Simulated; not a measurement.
## Band extrema and thermoelectric coefficients of TlCl

Wanted: the gap, valleys, effective masses and constant-relaxation-time transport of TlCl.

Calculated with an electronic-structure code; DFT LDA, scalar-relativistic, plane waves, norm-conserving pseudopotentials.

The database entry behind the starting cell differs from later determinations by our own check (0.1 to 0.3 % short, probably kX units), so it need not match the best structure at ambient conditions.

## Step 1: Set-up

The structure is cubic, space group Pm-3m (No. 221). Conventional cell: a = 3.834 Å, b = 3.834 Å, c = 3.834 Å, α = 90.00°, β = 90.00°, γ = 90.00°. Nearest to Tl lie 8 Cl at 3.32 Å. Nearest to Cl lie 8 Tl at 3.32 Å. Farther neighbours and most contacts between anions are not listed.

As a file:

```cif
data_structure
_symmetry_space_group_name_H-M 'Pm-3m'
_symmetry_Int_Tables_number 221
_cell_length_a 3.8340
_cell_length_b 3.8340
_cell_length_c 3.8340
_cell_angle_alpha 90.000
_cell_angle_beta 90.000
_cell_angle_gamma 90.000
_cell_volume 56.36
loop_
_atom_site_label
_atom_site_type_symbol
_atom_site_symmetry_multiplicity
_atom_site_Wyckoff_symbol
_atom_site_fract_x
_atom_site_fract_y
_atom_site_fract_z
_atom_site_occupancy
Tl1 Tl 1 a 0.00000 0.00000 0.00000 1
Cl1 Cl 1 b 0.50000 0.50000 0.50000 1
```

## Step 2: A first look on a coarse mesh

A cheap first run: it tells metal from semiconductor and sets the mesh and the occupations of what follows.

input.yaml reads:

```yaml
crystal:
  lattice:
    - [3.834, 0.0, 0.0]
    - [0.0, 3.834, 0.0]
    - [0.0, 0.0, 3.834]
  atoms:
    - { symbol: Tl, position: [0.0, 0.0, 0.0] }
    - { symbol: Cl, position: [0.5, 0.5, 0.5] }
kpoints:
  mp_grid: { grid: [6, 6, 6] }
hamiltonian:
  xc: lda
  pseudopotentials: { kind: nc }
scf:
  occupations: { method: gaussian, width: 0.1 }
output:
  forces: true
  stress: true
  eigenvalues: true
```

Command:

```sh
$ dft run input.yaml --threads 4 --pin off --max-ram 9216MiB --backend cpu --events-out ev --progress --plain --runs-dir out
```

Numbers of over 12 decimals in the logs are rounded to 6 here.

The log of the run:

```text
Engine: dft, x86_64-unknown-linux-gnu
Pseudopotentials: kind: nc
Pseudopotential: Tl, nc, valence charge 13, recommended cutoff 843.552974 eV (normal), Tl.nc.paw (PseudoDojo's, or run here from an input of PseudoDojo's)
Pseudopotential: Cl, nc, valence charge 7, recommended cutoff 761.918815 eV (normal), Cl.nc.paw (PseudoDojo's, or run here from an input of PseudoDojo's)
Functional definition: SPW92
  exchange = slater_x
  correlation = pw_c
Crystal: 2 atoms, lattice volume = 56.358 Å³
Basis set: ecut = 843.552974 eV, 3119 PW (Γ)
Bands: 14, of which v1, the nominal top of the filled ones, is band 10 counted from 1 (9 counted from 0)
Symmetry: 48 space group operations
Space group: Pm-3m (ITA 221), of the structure as read, at distance tolerance 3.8e-5 Å
k-points: 20 of 216
Non-local potential: Tl, projectors of the file, l = 0: 2, l = 1: 2, l = 2: 2
Non-local potential: Cl, projectors of the file, l = 0: 2, l = 1: 2, l = 2: 2
Initial density: superposition of atomic densities (chi_scale 0.1, normalization cell, long waves kept (reshape's long-wave potential 0.00 eV rms))
Initial wavefunctions: pseudopotential atomic-orbital guess
Functional: x = slater, c = lda
SCF iter   1: F=—  HF=-2099.786596 eV  |F-HF|=—  |Δ(HF+E_count)|=         —  Δρ=4.63e-2  dr2=2.11e0  ethr=3.10e-3  ⟨swp⟩=6.7  Hψ=1821  notcnv=0
preconditioner: auto → none  [insulator: Δε(μ)=1.146 eV  Ē_g=13.771 eV  σ=0.100 eV  W_gap=1.00  n_scr=6 (ndim 8)  ℏωp=22.1 eV  f_vac=0.000  D(μ)=0.00/eV (n_scr^D=0)  ε∞_Penn≈3.6]
SCF iter   2: F=—  HF=-2099.162311 eV  |F-HF|=—  |Δ(HF+E_count)|=   6.24e-1  Δρ=1.80e-2  dr2=3.18e-1  ethr=3.10e-3  ⟨swp⟩=3.1  Hψ=798  notcnv=0
SCF iter   3: F=—  HF=-2099.058488 eV  |F-HF|=—  |Δ(HF+E_count)|=   1.04e-1  Δρ=3.85e-3  dr2=6.51e-3  ethr=1.59e-3  ⟨swp⟩=3.0  Hψ=592  notcnv=0
SCF iter   4: F=—  HF=-2099.057072 eV  |F-HF|=—  |Δ(HF+E_count)|=   1.42e-3  Δρ=1.15e-3  dr2=4.93e-4  ethr=3.26e-5  ⟨swp⟩=2.5  Hψ=523  notcnv=0
SCF iter   5: F=—  HF=-2099.057015 eV  |F-HF|=—  |Δ(HF+E_count)|=   5.71e-5  Δρ=1.31e-4  dr2=7.58e-6  ethr=2.47e-6  ⟨swp⟩=2.8  Hψ=452  notcnv=0
SCF iter   6: F=—  HF=-2099.057014 eV  |F-HF|=—  |Δ(HF+E_count)|=   1.22e-6  Δρ=2.84e-5  dr2=4.30e-7  ethr=3.79e-8  ⟨swp⟩=2.1  Hψ=459  notcnv=0
SCF iter   7: F=-2099.057013 eV  HF=-2099.057013 eV  |F-HF|=3.21e-9  |Δ(HF+E_count)|=   1.69e-7  Δρ=2.15e-6  dr2=4.02e-9  ethr=5.00e-10  ⟨swp⟩=7.9  Hψ=1668  notcnv=0
SCF 1 converged in 7 iterations: F = -2099.057013 eV  dr2 = 4.02e-9
SCF converged after 7 iterations
Free energy (F): -2099.057013 eV
Harris-Foulkes:  -2099.057013 eV  (|F-HF|=3.21e-9)
Internal energy: -2099.057013 eV  (E = F + TS)
E sigma→0 (E₀):  -2099.057013 eV
Fermi energy:    6.002686 eV
--- Per-component energies (eV) ---
  E_band       = -40.675888
  E_kinetic    = 1003.577861
  E_local      = -1180.817125  (includes V_loc(G=0)·N_el)
  E_nonlocal   = -225.276565
  E_hartree    = 374.943153
  E_xc         = -635.870486
  E_vxc        = -388.046137  (∫ρ·V_xc dr)
  E_ewald      = -1435.613851
  E_smearing   = -0.000000  (= −TS)
  E_closure    = 0.000000  (closes the sum)
  Σ components = -2099.057013   (vs F -2099.057013, Δ=0.00e0)
--- Forces (eV/Å), atoms counted from 1 ---
  atom   1  Tl    -0.00000000     0.00000000    -0.00000000
  atom   2  Cl     0.00000000     0.00000000     0.00000000
  max |Σ_I F_I| component: 1.71e-30 eV/Å
--- Stress (GPa, compression-positive) ---
       -3.179339       0.000000       0.000000
        0.000000      -3.179339      -0.000000
        0.000000       0.000000      -3.179339
  P = ⅓ Tr σ = -3.1793 GPa (-31.793 kbar)
--- Band table (eV; the first three rows and the last of 20) ---
  k-point 0: bands = [... 6 lower, 0.3648, 3.5661, 3.5661, 3.5661, 12.6750, 12.6750, 12.7241, 12.7241]
  k-point 1: bands = [... 6 lower, 0.1354, 3.6725, 3.6725, 3.7714, 10.5386, 12.4045, 12.4045, 12.8448]
  k-point 2: bands = [... 6 lower, -0.2950, 3.8983, 3.8983, 4.4058, 8.2264, 11.7685, 11.7685, 13.2958]
  k-point 19: bands = [... 6 lower, 2.7755, 3.0692, 3.0692, 3.0692, 7.4061, 7.4061, 7.4061, 17.6749]
```

Run time: 3.7 s. Hardware: 4 threads of AMD EPYC (Zen 3), shared host; peak memory 0.34 GiB.

In the SCF lines HF is the Harris–Foulkes energy and dr2 the Hartree energy of the density residual, in eV; the loop may stop once dr2 is under the threshold and the program's other checks hold. Hψ counts applications of the Hamiltonian.

This step gave:

```yaml
free_energy: -2099.0570 eV
pressure: -3.179 GPa
energy_per_atom: -1049.5285 eV
volume_per_atom: 28.18 Å³/atom
vbm_k: 0, 0, -0.5
cbm_k: 0, 0, -0.5
gap_on_the_ground_state_mesh: 1.870 eV
direct_gap_on_the_ground_state_mesh: 1.870 eV
```

The cell starts stretched (-3.2 GPa), and the mesh shows a gap of 1.87 eV.

## Step 3: Relaxing the structure

Band edges move by tens of meV for each per cent of volume, so cell and ions are relaxed before anything is read from the bands.

input.yaml, the sections that differ from step 2:

```yaml
kpoints:
  mp_grid: { grid: [8, 8, 8] }
scf:
  occupations: { method: gaussian, width: 0.02 }
relax:
  adjacent_minimum: "off"
  f_tol: 0.005
  max_steps: 80
  cell: { stress_tol: 0.05 }
# crystal, hamiltonian, output: as in step 2
```

The log of the run:

```text
[...]
Crystal: 2 atoms, lattice volume = 56.358 Å³
Basis set: ecut = 843.552974 eV, 3119 PW (Γ)
Bands: 14, of which v1, the nominal top of the filled ones, is band 10 counted from 1 (9 counted from 0)
Symmetry: 48 space group operations
[...]
k-points: 35 of 512
[...]
SCF iter   1: F=—  HF=-2099.786893 eV  |F-HF|=—  |Δ(HF+E_count)|=         —  Δρ=4.62e-2  dr2=2.11e0  ethr=3.10e-3  ⟨swp⟩=7.0  Hψ=3228  notcnv=0
[...]
SCF iter   7: F=-2099.057441 eV  HF=-2099.057441 eV  |F-HF|=4.84e-8  |Δ(HF+E_count)|=   1.32e-7  Δρ=9.99e-6  dr2=5.95e-8  ethr=5.00e-10  ⟨swp⟩=8.0  Hψ=2839  notcnv=0
SCF 1 converged in 7 iterations: F = -2099.057441 eV  dr2 = 5.95e-8
relax step   1: F+E_penalty+E_count = -2099.05744078 eV  Δ(F+E_penalty+E_count) = +0.000e0 eV  max|allowed force component| = 1.801e-29 eV/Å  Δτ_max = 0.0000 Å  P = -3.187 GPa  Ω = 56.358 Å³  (7 SCF iters, dr2 threshold 1.00e-7 eV, accepted)
Crystal: 2 atoms, lattice volume = 52.197 Å³
Basis set: ecut = 843.552974 eV, 2945 PW (Γ)
[...]
iter 1 solved again at ethr=6.53e-5 eV; its pass at ethr=3.10e-3 eV (dr2=1.31e-2 eV) is discarded
[...]
SCF iter   5: F=-2099.117462 eV  HF=-2099.117462 eV  |F-HF|=5.59e-9  |Δ(HF+E_count)|=   7.38e-7  Δρ=2.27e-5  dr2=1.23e-7  ethr=1.00e-9  ⟨swp⟩=8.4  Hψ=2940  notcnv=0
SCF 2 converged in 5 iterations: F = -2099.117462 eV  dr2 = 1.23e-7
relax step   2: F+E_penalty+E_count = -2099.11746218 eV  Δ(F+E_penalty+E_count) = -6.002e-2 eV  max|allowed force component| = 1.381e-30 eV/Å  Δτ_max = 0.0000 Å  P = -1.223 GPa  Ω = 52.197 Å³  energy of the carried Pulay correction = +5.873e-4 eV  (5 SCF iters, dr2 threshold 2.00e-7 eV, accepted)
Crystal: 2 atoms, lattice volume = 49.904 Å³
Basis set: ecut = 843.552974 eV, 2801 PW (Γ)
[...]
SCF iter   5: F=-2099.124459 eV  HF=-2099.124459 eV  |F-HF|=7.64e-9  |Δ(HF+E_count)|=   1.96e-7  Δρ=1.19e-5  dr2=3.10e-8  ethr=1.00e-9  ⟨swp⟩=7.9  Hψ=2759  notcnv=0
SCF 3 converged in 5 iterations: F = -2099.124459 eV  dr2 = 3.10e-8
relax step   3: F+E_penalty+E_count = -2099.12445887 eV  Δ(F+E_penalty+E_count) = -6.997e-3 eV  max|allowed force component| = 3.024e-30 eV/Å  Δτ_max = 0.0000 Å  P = +0.367 GPa  Ω = 49.904 Å³  energy of the carried Pulay correction = +9.307e-4 eV  (5 SCF iters, dr2 threshold 2.00e-7 eV, accepted)
[...]
relax step   4: F+E_penalty+E_count = -2099.12492763 eV  Δ(F+E_penalty+E_count) = -4.688e-4 eV  max|allowed force component| = 8.415e-30 eV/Å  Δτ_max = 0.0000 Å  P = +0.006 GPa  Ω = 50.372 Å³  energy of the carried Pulay correction = +8.594e-4 eV  (4 SCF iters, dr2 threshold 2.00e-7 eV, accepted)
[...]
SCF iter   5: F=-2099.124395 eV  HF=-2099.124395 eV  |F-HF|=2.73e-12  |Δ(HF+E_count)|=  3.41e-11  Δρ=2.25e-7  dr2=5.40e-12  ethr=1.00e-12  ⟨swp⟩=7.9  Hψ=2830  notcnv=0
SCF 5 converged in 5 iterations: F = -2099.124395 eV  dr2 = 5.40e-12
relax step   5: F+E_penalty+E_count = -2099.12439473 eV  Δ(F+E_penalty+E_count) = +5.329e-4 eV  max|allowed force component| = 1.367e-29 eV/Å  Δτ_max = 0.0000 Å  P = -0.011 GPa  Ω = 50.372 Å³  stress off target by 1.10e-2 GPa  SCF on the basis re-selected at this cell (its energy is not comparable with the rows above)  (5 SCF iters)
basis re-selected at this cell: Δ(F+E_penalty+E_count) = +5.329e-4 eV, ΔP = -0.017 GPa vs the last step (what re-selecting the basis moved, of the pressure what is left beyond the Pulay correction that the steps carried, after the strain that the cell walked since its last selection, with what the two solves' SCF thresholds leave and, on support functions, any second-order correction that the steps lacked; it is no measure of the basis error at this ecutwfc). The dense FFT grid was sized anew with the basis: this SCF ran on 36×36×36 points, the steps before it on 40×40×40, so part of this shift can come from that change (see relax.cell in the input reference). [rest of the remark cut]
SCF converged after 5 iterations
Free energy (F): -2099.124395 eV
[...]
Internal energy: -2099.124395 eV  (E = F + TS)
E sigma→0 (E₀):  -2099.124395 eV
Fermi energy:    7.541603 eV
[...]
--- Stress (GPa, compression-positive) ---
       -0.010971       0.000000       0.000000
        0.000000      -0.010971       0.000000
        0.000000       0.000000      -0.010971
  P = ⅓ Tr σ = -0.0110 GPa (-0.110 kbar)
--- Band table (eV; the first three rows and the last of 35) ---
  k-point 0: bands = [... 6 lower, 1.7492, 4.6831, 4.6831, 4.6831, 14.0396, 14.0396, 14.8276, 14.8276]
  k-point 1: bands = [... 6 lower, 1.5176, 4.7617, 4.7617, 4.8748, 12.9269, 14.1248, 14.5576, 14.5576]
  k-point 2: bands = [... 6 lower, 1.0238, 4.9594, 4.9594, 5.3836, 11.0662, 13.9307, 13.9307, 14.3630]
  k-point 34: bands = [... 6 lower, 4.1645, 4.1645, 4.1645, 4.5450, 8.6081, 8.6081, 8.6081, 19.9914]
--- Relaxed structure (4 steps of the walk, 4 accepted, 1 SCFs on fresh bases) ---
  F+E_penalty+E_count = -2099.12439473 eV   max|allowed force component| = 1.367e-29 eV/Å   (the final SCF, on the basis selected at the relaxed cell)
  cell:  # Å, volume = 50.3722 Å³
    - [3.693150, 0, 0]
    - [0, 3.693150, 0]
    - [0, 0, 3.693150]
  atoms:
    - { symbol: Tl, position: [0, 0, 0] }
    - { symbol: Cl, position: [0.500000, 0.500000, 0.500000] }
```

Run time: 29 s. Hardware: 4 threads; peak memory 0.4 GiB.

Relaxation path:

| step | energy less that of the first step (eV) | largest force component (eV/Å) | pressure (GPa) | volume (Å³) |
| --- | --- | --- | --- | --- |
| 1 | 0.0000 | 0.0000 | -3.19 | 56.36 |
| 2 | -0.0600 | 0.0000 | -1.22 | 52.20 |
| 3 | -0.0670 | 0.0000 | 0.37 | 49.90 |
| 4 | -0.0675 | 0.0000 | 0.01 | 50.37 |
| 5* | -0.0670 | 0.0000 | -0.01 | 50.37 |

Relaxation steps marked * repeat the geometry before them on a plane-wave basis chosen anew for their cell, so energy and pressure can jump there.

Forces are held to the 48 operations that the run works with; a distortion that breaks them can't arise in this run.

| conventional cell, symmetrised | before | after | change |
| --- | --- | --- | --- |
| a (Å) | 3.834 | 3.693 | -3.7 % |
| b (Å) | 3.834 | 3.693 | -3.7 % |
| c (Å) | 3.834 | 3.693 | -3.7 % |
| volume (Å³/atom) | 28.18 | 25.19 | -10.6 % |

The relaxed structure:

```xyz
2
Lattice="3.6932 0.0000 0.0000 0.0000 3.6932 0.0000 0.0000 0.0000 3.6932" Properties=species:S:1:pos:R:3 pbc="T T T"
Tl    0.0000    0.0000    0.0000
Cl    1.8466    1.8466    1.8466
```

Numbers from this step:

| Item | Value |
| --- | --- |
| free energy | -2099.1244 eV |
| pressure | -0.01097 GPa |
| energy per atom | -1049.5622 eV |
| volume per atom | 25.19 Å³/atom |
| gap on the ground-state mesh | 1.574 eV |
| direct gap on the ground-state mesh | 1.574 eV |

The relaxation ends with a pressure of -0.01 GPa.

## Step 4: Relaxing the structure

This relaxation starts from the cell in which the run before ended, with a plane-wave basis chosen for that cell.

Changes to input.yaml since step 3:

```diff
@@ -2,5 +2,5 @@
   lattice:
-    - [3.834, 0.0, 0.0]
-    - [0.0, 3.834, 0.0]
-    - [0.0, 0.0, 3.834]
+    - [3.6931502277, 0.0, 0.0]
+    - [0.0, 3.6931502277, 0.0]
+    - [0.0, 0.0, 3.6931502277]
   atoms:
```

The log of the run:

```text
[...]
Crystal: 2 atoms, lattice volume = 50.372 Å³
Basis set: ecut = 843.552974 eV, 2801 PW (Γ)
Bands: 14, of which v1, the nominal top of the filled ones, is band 10 counted from 1 (9 counted from 0)
Symmetry: 48 space group operations
[...]
k-points: 35 of 512
[...]
k-point 34: bands = [... 6 lower, 4.1645, 4.1645, 4.1645, 4.5450, 8.6081, 8.6081, 8.6081, 19.9914]
--- Relaxed structure (1 steps of the walk, 1 accepted, 1 SCFs on fresh bases) ---
[...]
cell:  # Å, volume = 50.3722 Å³
    - [3.6931502277, 0.0, 0.0]
    - [0.0, 3.6931502277, 0.0]
    - [0.0, 0.0, 3.6931502277]
  atoms:
    - { symbol: Tl, position: [0.0, 0.0, 0.0] }
    - { symbol: Cl, position: [0.5, 0.5, 0.5] }
[key lines of the parts left out:]
SCF converged after 5 iterations
Free energy (F): -2099.124395 eV
Fermi energy:    7.541604 eV
P = ⅓ Tr σ = -0.0110 GPa (-0.110 kbar)
```

Elapsed: 11 s, on 4 threads; peak memory 0.39 GiB; 24 s of CPU time.

Little changed from the start: no atom moved by 0.005 Å and no cell edge by 0.1 %.

## Step 5: Tighter thresholds

The runs that follow take small differences, which need a base closer to rest than an ordinary relaxation gives.

input.yaml, the sections that differ from step 4:

```yaml
scf:
  occupations: { method: fixed }
relax:
  adjacent_minimum: "off"
  f_tol: 0.001
  max_steps: 60
  cell: { stress_tol: 0.01 }
# crystal, kpoints, hamiltonian, output: as in step 4
```

The log of the run:

```text
[...]
Crystal: 2 atoms, lattice volume = 50.372 Å³
Basis set: ecut = 843.552974 eV, 2801 PW (Γ)
Bands: 14, of which v1, the nominal top of the filled ones, is band 10 counted from 1 (9 counted from 0)
Symmetry: 48 space group operations
[...]
k-points: 35 of 512
[...]
k-point 34: bands = [... 6 lower, 4.1672, 4.1672, 4.1672, 4.5493, 8.6110, 8.6110, 8.6110, 19.9970]
--- Relaxed structure (2 steps of the walk, 2 accepted, 1 SCFs on fresh bases) ---
[...]
cell:  # Å, volume = 50.3592 Å³
    - [3.692833, 0.0, 0.0]
    - [0.0, 3.692833, 0.0]
    - [0.0, 0.0, 3.692833]
  atoms:
    - { symbol: Tl, position: [0, 0, 0.0] }
    - { symbol: Cl, position: [0.5, 0.5, 0.5] }
[key lines of the parts left out:]
SCF converged after 5 iterations
Free energy (F): -2099.124397 eV
Fermi energy:    6.758764 eV
P = ⅓ Tr σ = -0.0013 GPa (-0.013 kbar)
```

Elapsed: 14 s, on 4 threads; peak memory 0.39 GiB; 32 s of CPU time.

Little changed from the start: no atom moved by 0.005 Å and no cell edge by 0.1 %.

Numbers from this step:

* pressure: -0.001270 GPa
* volume per atom: 25.18 Å³/atom
* gap on the ground-state mesh: 1.573 eV
* direct gap on the ground-state mesh: 1.573 eV

## Step 6: Band mesh and path

Transport needs the bands over the whole zone. They are solved at fixed density on 14×14×14 points, with empty bands.

input.yaml reads:

```yaml
crystal:
  lattice:
    - [3.6928334506, 0.0, 0.0]
    - [0.0, 3.6928334506, 0.0]
    - [0.0, 0.0, 3.6928334506]
  atoms:
    - { symbol: Tl, position: [0.0, 0.0, 0.0] }
    - { symbol: Cl, position: [0.5, 0.5, 0.5] }
kpoints:
  mp_grid: { grid: [8, 8, 8] }
  band_path:
    path:
      - [[0.0, 0.0, 0.0], [0.0, 0.5, 0.0], [0.5, 0.5, 0.0], [0.0, 0.0, 0.0], [0.5, 0.5, 0.5], [0.0, 0.5, 0.0]]
      - [[0.5, 0.5, 0.5], [0.5, 0.5, 0.0]]
    npoints: 8
hamiltonian:
  xc: lda
  pseudopotentials: { kind: nc }
scf:
  occupations: { method: gaussian, width: 0.01 }
  n_extra_bands: 8
output:
  eigenvalues: true
  boltztrap: { nscf_kmesh: [14, 14, 14] }
checkpoint:
  read: start.run
  write: ck
  compress: false
  write_wavefunctions: false
  write_every: 100000
```

The log of the run:

```text
[...]
Crystal: 2 atoms, lattice volume = 50.359 Å³
Basis set: ecut = 843.552974 eV, 2801 PW (Γ)
Bands: 18, of which v1, the nominal top of the filled ones, is band 10 counted from 1 (9 counted from 0)
Symmetry: 48 space group operations
[...]
k-points: 35 of 512
[...]
SCF iter   2: F=-2099.124397 eV  HF=-2099.124397 eV  |F-HF|=8.19e-12  |Δ(HF+E_count)|=   2.27e-7  Δρ=2.15e-7  dr2=1.07e-11  ethr=1.00e-12  ⟨swp⟩=7.3  Hψ=2808  notcnv=0
SCF 1 converged in 2 iterations: F = -2099.124397 eV  dr2 = 1.07e-11
NSCF: frozen V_eff on 50 k-points
[...]
SCF converged after 2 iterations
Free energy (F): -2099.124397 eV
[...]
Internal energy: -2099.124397 eV  (E = F + TS)
E sigma→0 (E₀):  -2099.124397 eV
Fermi energy:    7.545383 eV
[...]
--- Band table (eV; the first three rows and the last of 35) ---
  k-point 0: bands = [... 6 lower, 1.7526, 4.6858, 4.6858, 4.6858, 14.0429, 14.0429, 14.8327, 14.8327, ... 4 higher]
  k-point 1: bands = [... 6 lower, 1.5208, 4.7645, 4.7645, 4.8778, 12.9312, 14.1281, 14.5624, 14.5624, ... 4 higher]
  k-point 2: bands = [... 6 lower, 1.0264, 4.9622, 4.9622, 5.3869, 11.0704, 13.9351, 13.9351, 14.3661, ... 4 higher]
  k-point 34: bands = [... 6 lower, 4.1672, 4.1672, 4.1672, 4.5493, 8.6110, 8.6110, 8.6110, 19.9970, ... 4 higher]
```

The job ended after 15 s (4 threads; peak memory 0.39 GiB).

The electronic bands at the labelled points (eV, zero at the Fermi level of the run; v1 is the highest filled band, c1 the lowest empty one):

| point | v4 | v3 | v2 | v1 | c1 | c2 | c3 |
| --- | --- | --- | --- | --- | --- | --- | --- |
| Γ | -5.79 | -2.86 | -2.86 | -2.86 | 6.50 | 6.50 | 7.29 |
| halfway | -6.52 | -2.58 | -2.58 | -2.16 | 3.52 | 6.39 | 6.39 |
| X | -7.11 | -2.28 | -2.28 | -0.79 | 0.79 | 5.56 | 5.56 |
| halfway | -6.49 | -3.71 | -2.27 | -2.06 | 2.45 | 4.55 | 6.40 |
| M | -4.67 | -4.67 | -4.54 | -2.26 | 4.05 | 4.05 | 7.33 |
| halfway | -6.40 | -3.81 | -2.43 | -1.43 | 3.02 | 4.78 | 6.47 |
| Γ | -5.79 | -2.86 | -2.86 | -2.86 | 6.50 | 6.50 | 7.29 |
| halfway | -6.12 | -3.39 | -3.39 | -1.59 | 3.78 | 3.78 | 4.56 |
| R | -3.38 | -3.38 | -3.38 | -3.00 | 1.07 | 1.07 | 1.07 |
| halfway | -5.85 | -3.70 | -2.90 | -2.32 | 2.68 | 2.76 | 5.63 |
| X | -7.11 | -2.28 | -2.28 | -0.79 | 0.79 | 5.56 | 5.56 |
| jump to R | -3.38 | -3.38 | -3.38 | -3.00 | 1.07 | 1.07 | 1.07 |
| halfway | -4.11 | -4.11 | -3.98 | -2.87 | 2.49 | 2.49 | 3.80 |
| M | -4.67 | -4.67 | -4.54 | -2.26 | 4.05 | 4.05 | 7.33 |

The electronic bands as a text plot (rows in eV, shown from -7.1 to 6.8 only):

```
    6.5 |++++       +      ++++   +++                +
    5.9 |+   ++   ++            ++ ++                 +++      +
    5.3 | +    ++++           ++     +              +   ++
    4.8 |  +       ++      +++        +++++                   +
    4.2 |            ++++++   +       ++          ++  ++        +
    3.6 |   +        +  ++              ++ ++        +       + +
    3.0 |                 ++++            +      +  +       + +
    2.4 |    +      +                             ++++       +
    1.9 |     +    +                       +++  ++++  ++   ++
    1.3 |      +  +                          +++++      + ++
    0.7 |       ++                                       +
    0.1 |
   -0.5 |
   -1.0 |      ****                                     **
   -1.6 |    **    *       ****      *****           ***
   -2.2 |  ******************* *          *         *   **     **
   -2.8 |****     *       *   *******      ***** ********    **
   -3.3 |          * *        **     *************** *    ***
   -3.9 |           * * ** ***               *   ****       **
   -4.5 |            ******                **    *            ***
   -5.1 |             * **                        **
   -5.7 |*           *    *     *****     *         *
   -6.2 | ***       *      *****     *****           *
   -6.8 |    *******                                  ****
         Γ      X      M          Γ            R        X|R     M
```

The path shows a direct gap of 1.57 eV (valence top at X, conduction bottom at X).

[end of part 1 of 2]

[Launcher and loader lines and one remark on files are left out of these logs.]

[Logs are printed without paths, hosts, clocks, repeated set-up lines and the standing remarks that a program may print on its own settings, such as how far it seeks lower states.]

[Hosts, paths, dates, database ids (printed as entryN), source tags and the programs' standing remarks are cut or masked in the printed files.]
